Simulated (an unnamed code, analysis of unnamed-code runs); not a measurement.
# Moving an added hole between O sites in B2O3 (Cmc2_1), part 3 of 3

Question: does an added hole stay on the O atom where it is started in B2O3 (Cmc2_1), and if so, how high is the barrier for a hop to another O site nearby? Model: a cell of 80 host atoms.

unnamed code; plane-wave PAW DFT, PBEsol+U; relaxation of all atoms of a supercell at fixed charge in a uniform background; PAW set soft_1.

So far. Step 3 (The hole on the first site): The largest changes of the moments are 0.66 μB on O56, 0.02 μB on O80 and 0.02 μB on O17. The largest part sits on the chosen site. Step 4 (The hole on the second site): The largest changes of the moments are 0.68 μB on O49, 0.02 μB on O56 and 0.02 μB on O65. The largest part sits on the chosen site.

## Step 5: Points on the line between the two structures

Level of this step: plane-wave PAW DFT, PBEsol+U; single point of a supercell at fixed charge in a uniform background; PAW set soft_1 (unnamed code).

All atoms move on the straight line between the two relaxed structures, 1.60 amu^1/2 Å long in mass-weighted terms. Each point starts from the state of the point before, once from either end, so that both localised states can be followed; the midpoint is also started with the carrier shared.

File A.x0500/input.yaml:

```yaml
crystal:
  lattice:
    - [7.82436686, -4.62351441, 0.0]
    - [7.82436686, 4.62351441, 0.0]
    - [0.0, 0.0, 8.26785375]
  atoms:
    - { symbol: B, position: [0.006251, 0.161116, 0.283299] }
    - { symbol: B, position: [0.495529, 0.336851, 0.032241] }
[... 41 atom lines left out ...]
    - { symbol: B, position: [0.83845, 0.49518, 0.274327] }
[... 4 atom lines left out ...]
    - { symbol: O, position: [0.826843, 0.456329, 0.454529] }
[... 6 atom lines left out ...]
    - { symbol: O, position: [0.61867, 0.381709, 0.513571], spin: 1.0 }
[... 11 atom lines left out ...]
    - { symbol: O, position: [0.542324, 0.670837, 0.45769] }
[... 4 atom lines left out ...]
    - { symbol: B, position: [0.656608, 0.516676, 0.538099] }
[... 6 atom lines left out ...]
    - { symbol: O, position: [0.67154, 0.544193, 0.706567] }
total_charge: 1
basis:
  ecutwfc: 420
  xc_grid: 2
hamiltonian:
  xc: pbesol
  hubbard:
    sites: [{ species: O, l: p, u_eff: 7.0 }]
    projectors: ortho-atomic
  pseudopotentials: { kind: paw, paw: { folder: soft_1 }, xc_functional: pbe }
kpoints:
  mp_grid: { grid: [1, 1, 1] }
magnetization:
  spin_polarized: true
  initial_magnetization: 1
  spin_locking: { lock_magnetization: hard }
scf:
  occupations: { method: fermi_dirac, width: 0.01 }
  max_iter: 120
  lower_state_search: "off"
output:
  forces: true
  eigenvalues: true
  eigenstates: { localisation: true }
  write_density: true
  write_potential: true
  volumetric_format: npy
checkpoint:
  read: "../A.x0375.run"
  write: "../A.x0500.run"
  compress: false
  write_wavefunctions: true
  write_every: 100000
```

On the command line:

```sh
$ dft run input.yaml --threads 8 --pin off --max-ram 18841MiB --backend cpu --events-out ev --progress --plain --runs-dir out
```

Numbers of over 12 decimals in the logs are rounded to 6 here.

Output:

```text
[...]
Warning: checkpoint.read: the run can stay near the saved state's solution: 80 site(s) moved relative to the saved geometry (max |Δs| = 3.238e-3 fractional); [...]
[...]
Crystal: 80 atoms, lattice volume = 598.197 Å³
Basis set: ecut = 420 eV, 11727 PW (Γ), exchange–correlation on 128×128×120 points (8 copies of the dense FFT grid, shifted against one another)
Bands: 272, of which v1, the nominal top of the filled ones, is band 192 counted from 1 (191 counted from 0)
Symmetry: 1 space group operations
[...]
k-points: 1
[...]
Starting moments: Σ|m| = 1 μB on 1 of 80 sites; this step starts from the density that it was given
[...]
iter 1 solved again at ethr=4.16e-6 eV; its pass at ethr=3.10e-3 eV (dr2=1.59e-2 eV) is discarded
[...]
SCF iter  14: F=-31741.431511 eV  HF=-31741.431511 eV  |F-HF|=3.50e-8  |Δ(HF+E_count)|=   5.51e-7  Δρ=2.40e-6 (↑2.09e-6 ↓2.40e-6)  dr2=6.86e-8  dr2_m=3.47e-9  M=1.000 μB ∫|m|=1.100 μB  ethr=2.61e-11  ⟨swp⟩=15.0  Hψ=3689  notcnv=0
SCF 1 converged in 14 iterations: F = -31741.431511 eV  dr2 = 6.86e-8
[...]
SCF converged after 14 iterations
[...]
Magnetization: 1.0000 μB (192.0000 up, 191.0000 down)
Absolute magnetization: 1.0996 μB (∫|ρ↑−ρ↓|, with the PAW one-centre terms)
[...]
Per-site moments (μB) at R_I (Å): [(-1.39902437739344e-5, 0.565165), (-4.363939765406483e-5, 0.566170), (-1.8608611988995305e-6, 0.565002), [... 77 left out ...]
Free energy (F): -31741.431511 eV
[...]
Internal energy: -31741.431511 eV  (E = F + TS)
E sigma→0 (E₀):  -31741.431511 eV
Fermi energy:    4.827235 (↑ 9.035586, ↓ 4.825451) eV
[...]
--- Forces (eV/Å), atoms counted from 1 ---
  atom   1  B      0.37761717     0.34980506     0.25574212
  atom   2  B      0.06740510    -0.01050631    -0.06041669
  [... 9 atoms left out ...]
  atom  12  B     -2.27747850     0.75929224     0.02474423
  [... 31 atoms left out ...]
  atom  44  B     -0.32989979    -0.25936499     2.34142718
  [... 4 atoms left out ...]
  atom  49  O     -0.70910923     0.42231585     0.49746801
  [... 2 atoms left out ...]
  atom  52  B     -0.73710595     2.18131150    -1.15960208
  [... 3 atoms left out ...]
  atom  56  O     -0.80029318    -0.52953588     0.57262851
  atom  57  O     -0.14367325    -0.12472722     0.49188568
  [... 10 atoms left out ...]
  atom  68  O     -0.63337001     0.18204567     0.02903318
  [... 1 atom left out ...]
  atom  70  O     -0.34964098     0.35064579    -0.34320126
  [... 2 atoms left out ...]
  atom  73  B      4.20630789    -1.55278922    -1.24852417
  [... 6 atoms left out ...]
  atom  80  O     -0.80164315     0.16194122    -0.04479435
  max |Σ_I F_I| component: 2.88e-5 eV/Å
--- Band table (eV) ---
[...]
Occupation matrices written to <dir>
```

Elapsed: 9.2 s, on 8 threads of Arm Neoverse V2, shared host; peak memory 1.3 GiB; 68 s of CPU time.

From eigenstates.tsv, first k-point; energies on the run's zero. The participation number counts the atoms that a state is spread over, of 80; bands count from 0.

| spin | band | energy (eV) | occupation | participation | largest share on | share |
| --- | --- | --- | --- | --- | --- | --- |
| down | 185 | 3.501 | 1.00 | 13.0 | O65 | 0.20 |
| down | 186 | 3.525 | 1.00 | 15.5 | O36 | 0.14 |
| down | 187 | 3.592 | 1.00 | 18.8 | O75 | 0.11 |
| down | 188 | 3.701 | 1.00 | 17.7 | O65 | 0.16 |
| down | 189 | 3.719 | 1.00 | 20.7 | O26 | 0.13 |
| down | 190 | 3.808 | 1.00 | 7.6 | O65 | 0.33 |
| down | 191 | 5.843 | 0.00 | 1.6 | O56 | 0.78 |
| down | 192 | 14.294 | 0.00 | 32.0 | B52 | 0.11 |
| down | 193 | 14.388 | 0.00 | 52.6 | B52 | 0.06 |
| down | 194 | 14.491 | 0.00 | 29.5 | B12 | 0.12 |
| down | 195 | 14.598 | 0.00 | 32.7 | B12 | 0.09 |
| up | 186 | 3.498 | 1.00 | 12.2 | O65 | 0.21 |
| up | 187 | 3.521 | 1.00 | 15.8 | O45 | 0.13 |
| up | 188 | 3.589 | 1.00 | 18.8 | O75 | 0.12 |
| up | 189 | 3.694 | 1.00 | 15.8 | O65 | 0.18 |
| up | 190 | 3.718 | 1.00 | 20.4 | O26 | 0.13 |
| up | 191 | 3.800 | 1.00 | 7.7 | O65 | 0.33 |
| up | 192 | 14.272 | 0.00 | 49.0 | O56 | 0.05 |
| up | 193 | 14.325 | 0.00 | 27.0 | B52 | 0.12 |
| up | 194 | 14.466 | 0.00 | 24.6 | B12 | 0.14 |
| up | 195 | 14.564 | 0.00 | 26.5 | B12 | 0.12 |
| up | 196 | 14.623 | 0.00 | 34.7 | B54 | 0.08 |

Under PBEsol+U (7 eV) at the zone centre alone, the highest filled state is spin down, spread over 8 of 80 atoms, and the lowest empty one, 2.03 eV above it, is spin down, spread over 2 of 80 atoms.

The largest moments in the atoms' spheres: O56 0.60, O17 0.03, O80 0.03, B73 -0.01, B12 -0.01, O49 0.01 μB.

Spin density in the ab plane at fractional z = 0.480, through the centre, with atoms of O and B within 0.45 Å of it.

Values in units of 1e-1 e/Å³, 13 rows by 16 columns, each cell a mean:
```
 0.0  0.0  0.0  0.0  0.0  0.0  0.0  0.0  0.0  0.0  0.0  0.0  0.0  0.0  0.0  0.0
 0.0  0.0  0.0  0.0  0.0  0.0  0.0  0.0  0.0  0.0  0.0  0.0  0.0  0.0  0.0  0.0
 0.0  0.0  0.0  0.0  0.0  0.0  0.0  0.0  0.0  0.0  0.0  0.0  0.0  0.0  0.0  0.0
 0.0  0.0  0.0  0.0  0.0  0.0  0.0  0.0  0.0  0.0  0.0  0.0  0.0  0.0  0.0  0.0
 0.0  0.0  0.0  0.0  0.0  0.0  0.0  0.0  0.0  0.1  0.0  0.0  0.0  0.0  0.0  0.0
 0.0  0.0  0.0  0.0  0.0  0.0  0.0  0.0  0.0  0.0  0.0  0.0  0.0  0.0  0.0  0.0
 0.0  0.0  0.0  0.0  0.0  0.0  0.0  0.0  0.2  0.4  0.0  0.0  0.0  0.1  0.0  0.0
 0.0  0.0  0.0  0.0  0.0  0.0  0.0  0.0  0.4  7.9  5.7  0.1  0.0  0.0  0.0  0.0
 0.0  0.0  0.0  0.0  0.0  0.0  0.0  0.0 -0.1  2.1  4.7  0.3  0.0  0.0  0.0  0.0
 0.0  0.0  0.0  0.0  0.0  0.0  0.0  0.0  0.0  0.0  0.0  0.0  0.0  0.0  0.0  0.0
 0.0  0.0  0.0  0.0  0.0  0.0  0.0  0.0  0.0  0.0  0.0  0.0  0.0  0.0  0.0  0.0
 0.0  0.0  0.0  0.0  0.0  0.0  0.0  0.0  0.0  0.0  0.0  0.0  0.0  0.0  0.0  0.0
 0.0  0.0  0.0  0.0  0.0  0.0  0.0  0.0  0.0  0.0  0.0  0.0  0.0  0.0  0.0  0.0
```
Columns run along a (9.1 Å), rows up along b (9.1 Å). Atoms in or near the plane, at fractional coordinates: O at (0.05, 0.17), O at (0.33, 0.46), O at (0.12, 0.39), O at (0.04, 0.67), O at (0.33, 0.96), O at (0.12, 0.88), O at (0.54, 0.17), O at (0.83, 0.46), O at (0.62, 0.38), O at (0.54, 0.67), O at (0.83, 0.96), B at (0.99, 0.84), O at (0.62, 0.88).

Valence density in the ab plane at fractional z = 0.480, through the centre, with atoms of O and B within 0.45 Å of it. It is the smooth field of the valence electrons, not physical close to the nuclei.

Ten even steps from '_' (0.0 e/Å³) to '@' (6.7 e/Å³), each cell a mean:
```
__..::..____::##@@++..____........__..==@@%%::____
..--**==..__..--##**::____..==++--..__::++%%==..__
..--##@@==______::--::..__..++@@**::____..::::..__
__..--**==..______________..::++++::______________
____......____________________......______________
::..____________________::..____________________..
++==..________________..==++--__________________::
##@@++..________________==@@##::________________..
--##++::________________..**##--__________________
__::::..__________________..::::..________________
____....______..______________....____....________
__________..::====..________________..--==::______
__..::..____::**@@++..______....____..==@@##::____
__--**++..__..--##**::____..--==::____::++##--..__
__::##@@==..____::--::..__..==##++..____..::::..__
__..--**==..________....____..==++::______________
____......______________..____......______________
::..____________________::::..__________________..
++++::________________..==++--__________________::
##@@++..________________==@@##::________________..
--##++::________________..++##--__________________
__::::..__________________..::::..________________
____....____....______________..______....________
__________..::====..________________..--==::______
```
Columns run along a (9.1 Å), rows up along b (9.1 Å). Atoms in or near the plane, at fractional coordinates: O at (0.05, 0.17), O at (0.33, 0.46), O at (0.12, 0.39), O at (0.04, 0.67), O at (0.33, 0.96), O at (0.12, 0.88), O at (0.54, 0.17), O at (0.83, 0.46), O at (0.62, 0.38), O at (0.54, 0.67), O at (0.83, 0.96), B at (0.99, 0.84), O at (0.62, 0.88).

Electrostatic potential energy in the ab plane at fractional z = 0.480, through the centre, with atoms of O and B within 0.45 Å of it. With pseudopotentials it is smooth inside the atoms' cores, unlike the true potential.

Ten even steps from '_' (-33 eV) to '@' (14 eV), each cell a mean:
```
@@##++++::--==____..##%%@@%%**++--::++..____==%%@@
##--..::++**##--____==####**::..--**##++..__..**##
++--____--%%%%%%++--++==--++..__..++%%%%##====++--
..==--..::%%@@@@@@%%##--..--==::..++@@@@@@%%%%++..
::==##**##@@@@@@@@@@%%**----**##**%%@@@@@@@@@@##==
==++##@@@@@@@@@@@@@@@@%%++==##%%@@@@@@@@@@@@@@%%**
..::**@@@@@@@@@@@@@@@@##::..==%%@@@@@@@@@@@@@@@@++
____::##@@@@@@@@@@@@@@%%::____++@@@@@@@@@@@@@@@@**
--__..++%%@@@@@@@@@@@@@@**..__--%%@@@@@@@@@@@@@@@@
%%++--++##%%@@@@@@@@@@@@@@**--==**%%@@@@@@@@@@@@@@
@@%%**--==##%%##%%@@@@@@@@%%##==--++%%%%%%@@@@@@@@
@@%%**::__--==..--##@@@@@@%%##==..::**::::++@@@@@@
@@##++++----==____..**%%%%%%**++====**::__..++@@@@
%%--....++**##--____--####**..__--**##**..__::##%%
**==____::%%%%%%++--======++..____++%%%%##==++**++
::==--..::%%@@@@@@%%**::__--==....==%%@@@@@@%%##--
::--****##@@@@@@@@@@%%++::--******##@@@@@@@@@@%%++
==++##%%@@@@@@@@@@@@%%##====**%%%%@@@@@@@@@@@@%%##
....++%%@@@@@@@@@@@@@@##::__--##@@@@@@@@@@@@@@@@++
____::##@@@@@@@@@@@@@@%%::____++%%@@@@@@@@@@@@@@**
==__..++%%@@@@@@@@@@@@@@**..__--%%@@@@@@@@@@@@@@@@
%%++==**##%%@@@@@@@@@@@@@@##====##%%@@@@@@@@@@@@@@
@@%%**====##%%##%%@@@@@@@@%%##==--++####%%@@@@@@@@
@@%%**::..====..--##@@@@@@@@%%==..::++::::++%%@@@@
```
Columns run along a (9.1 Å; values clipped at the 3rd and 97th percentile), rows up along b (9.1 Å). Atoms in or near the plane, at fractional coordinates: O at (0.05, 0.17), O at (0.33, 0.46), O at (0.12, 0.39), O at (0.04, 0.67), O at (0.33, 0.96), O at (0.12, 0.88), O at (0.54, 0.17), O at (0.83, 0.46), O at (0.62, 0.38), O at (0.54, 0.67), O at (0.83, 0.96), B at (0.99, 0.84), O at (0.62, 0.88).

Free energies from the first end:

| started from | fraction | energy (eV) | moment change on O56 (μB) | on O49 (μB) |
| --- | --- | --- | --- | --- |
| first site | 0 | 0.000 | 0.66 | 0.00 |
| first site | 0.125 | 0.044 | 0.65 | 0.00 |
| first site | 0.25 | 0.172 | 0.63 | 0.00 |
| first site | 0.375 | 0.382 | 0.61 | 0.01 |
| first site | 0.5 | 0.669 | 0.60 | 0.01 |
| first site | 0.625 | 1.032 | 0.58 | 0.01 |
| second site | 0.875 | 0.887 | 0.03 | 0.66 |
| second site | 0.75 | 0.995 | 0.05 | 0.64 |
| second site | 0.625 | 1.161 | 0.08 | 0.59 |
| second site | 0.5 | 0.669 | 0.60 | 0.01 |
| second site | 0.375 | 0.382 | 0.61 | 0.01 |
| shared | 0.5 | 0.669 | 0.60 | 0.01 |
| second site | 1 | 0.850 | 0.03 | 0.68 |

## Step 6: Summary of results

```yaml
barrier_forward: 1.03 eV
barrier_backward: 0.18 eV
distance_of_the_two_sites_without_the_carrier: 2.36 Å
carrier_at_the_midpoint: on one site
```

**Reading.** On this line the hole must cross 1.03 eV to hop 2.36 Å; the second site lies 0.85 eV higher, and the way back costs 0.18 eV. At the midpoint the lowest state found keeps the carrier on one site, so the two localised curves cross in a cusp. This suggests weak coupling and a hop slower than the barrier alone implies, though U itself penalises the shared state. The start with the carrier shared fell onto one site. With an assumed attempt frequency of 1e13 per second the rate at 300 K would be 5e-05 per second for this barrier, if every crossing succeeded. A straight line need not be the lowest path, so the true barrier at this U can be lower, or higher if the ends can still break their symmetry; the top can also fall between the computed points, which would raise it. No run compares the localised hole with one spread in the band, so its binding is unknown and the barrier may exceed it. The program's search for lower electronic states was switched off in all runs, so that each state is followed; none is shown to be the lowest at its structure. No image-charge correction is applied; it nearly cancels along the line while the charge stays localised. Keep in mind: sampling at the zone centre alone can move energies of charged and open-shell states by tenths of an eV or more in cells of this size; the images are only 8.3 Å apart; gap and trapping depend on the U chosen (O p 7.0 eV).

[Logs are printed without paths, hosts, clocks, repeated set-up lines and the standing remarks that a program may print on its own settings, such as how far it seeks lower states.]

[Hosts, paths, dates, database ids (printed as entryN), source tags and the programs' standing remarks are cut or masked in the printed files.]
